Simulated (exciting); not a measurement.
Consider MgSe, space group F-43m.

```cif
data_structure
_symmetry_space_group_name_H-M 'P 1'
_symmetry_Int_Tables_number 1
_cell_length_a 4.1987
_cell_length_b 4.1987
_cell_length_c 4.1987
_cell_angle_alpha 60.000
_cell_angle_beta 60.000
_cell_angle_gamma 60.000
_cell_volume 52.34
loop_
_atom_site_label
_atom_site_type_symbol
_atom_site_fract_x
_atom_site_fract_y
_atom_site_fract_z
_atom_site_occupancy
Se1 Se 0.75000 0.75000 0.75000 1
Mg2 Mg 0.00000 0.00000 0.00000 1
```

Absorber: atom 2, with 4 Se at 2.57 Å (tetrahedral, site symmetry -43m). Method: exciting, all-electron LAPW+lo, LDA, exchange and screened direct term (singlet BSE), 5×5×5 shifted k points, 20 conduction bands, |G+q| up to 3 bohr⁻¹, full RPA screening with nempty = 43, Lorentzian half width 0.45 eV.

**Question.** Predict the Mg K near-edge structure at this level.

Bound core exciton? Undecided on this mesh: the first bright state (over 5 % of the brightest) lies at 0.39 eV from the Kohn–Sham onset and at -0.06 eV from the lowest bare transition of its own mesh; weaker or dark states reach down to -0.49 eV. Maxima (height): 0.6 eV (1.00), 2.9 eV (0.98), 6.8 eV (0.46), 10.1 eV (0.49) and 15.6 eV (0.32).

Energy from the Kohn–Sham onset, core level to the lowest empty state found on the meshes used; Im ε in relative units:

| E (eV) | Im ε |
| --- | --- |
| -4.0 | 0.02 |
| -3.5 | 0.03 |
| -3.0 | 0.03 |
| -2.5 | 0.04 |
| -2.0 | 0.05 |
| -1.5 | 0.08 |
| -1.0 | 0.12 |
| -0.5 | 0.21 |
| 0.0 | 0.47 |
| 0.5 | 0.98 |
| 1.0 | 0.89 |
| 1.5 | 0.73 |
| 2.0 | 0.71 |
| 2.5 | 0.87 |
| 3.0 | 0.95 |
| 3.5 | 0.76 |
| 4.0 | 0.63 |
| 4.5 | 0.47 |
| 5.0 | 0.39 |
| 5.5 | 0.38 |
| 6.0 | 0.40 |
| 6.5 | 0.44 |
| 7.0 | 0.44 |
| 7.5 | 0.35 |
| 8.0 | 0.31 |
| 8.5 | 0.34 |
| 9.0 | 0.39 |
| 9.5 | 0.44 |
| 10.0 | 0.49 |
| 10.5 | 0.45 |
| 11.0 | 0.36 |
| 11.5 | 0.32 |
| 12.0 | 0.30 |
| 12.5 | 0.27 |
| 13.0 | 0.26 |
| 13.5 | 0.27 |
| 14.0 | 0.28 |
| 14.5 | 0.29 |
| 15.0 | 0.30 |
| 15.5 | 0.32 |
| 16.0 | 0.31 |
| 16.5 | 0.28 |
| 17.0 | 0.25 |
| 17.5 | 0.24 |
| 18.0 | 0.25 |
| 18.5 | 0.23 |
| 19.0 | 0.22 |

Binding energies aren't converged on 125 k points. The kernel cutoff is low for a compact core orbital, so the effect of exchange is a lower bound. The zero comes from the unshifted 4×4×4 ground-state mesh; it is exact only where the band minimum lies on that mesh. The structure is a Materials Project entry, computed there, and may be a hypothetical form.

Measured cost of this study's runs, whether or not they are used above (exciting, LDA, LAPW, MgSe, 2 atoms), all on 4 MPI ranks of Arm Neoverse V2, shared host:

| run | k-mesh | empty bands | runs | wall time |
| --- | --- | --- | --- | --- |
| SCF | 4×4×4 | – | 2 | 10 to 12 s each |
| core-level BSE | 5×5×5 | 20 | 1 | 16 min |

Each time is that of one step. Some steps read the files of earlier runs, which need not all be listed here.

[Banner, clock and machine lines of the logs are left out without a mark of their own.]

[Logs are printed without paths, hosts, clocks, repeated set-up lines and the standing remarks that a program may print on its own settings, such as how far it seeks lower states.]

[Hosts, paths, dates, database ids (printed as entryN), source tags and the programs' standing remarks are cut or masked in the printed files.]
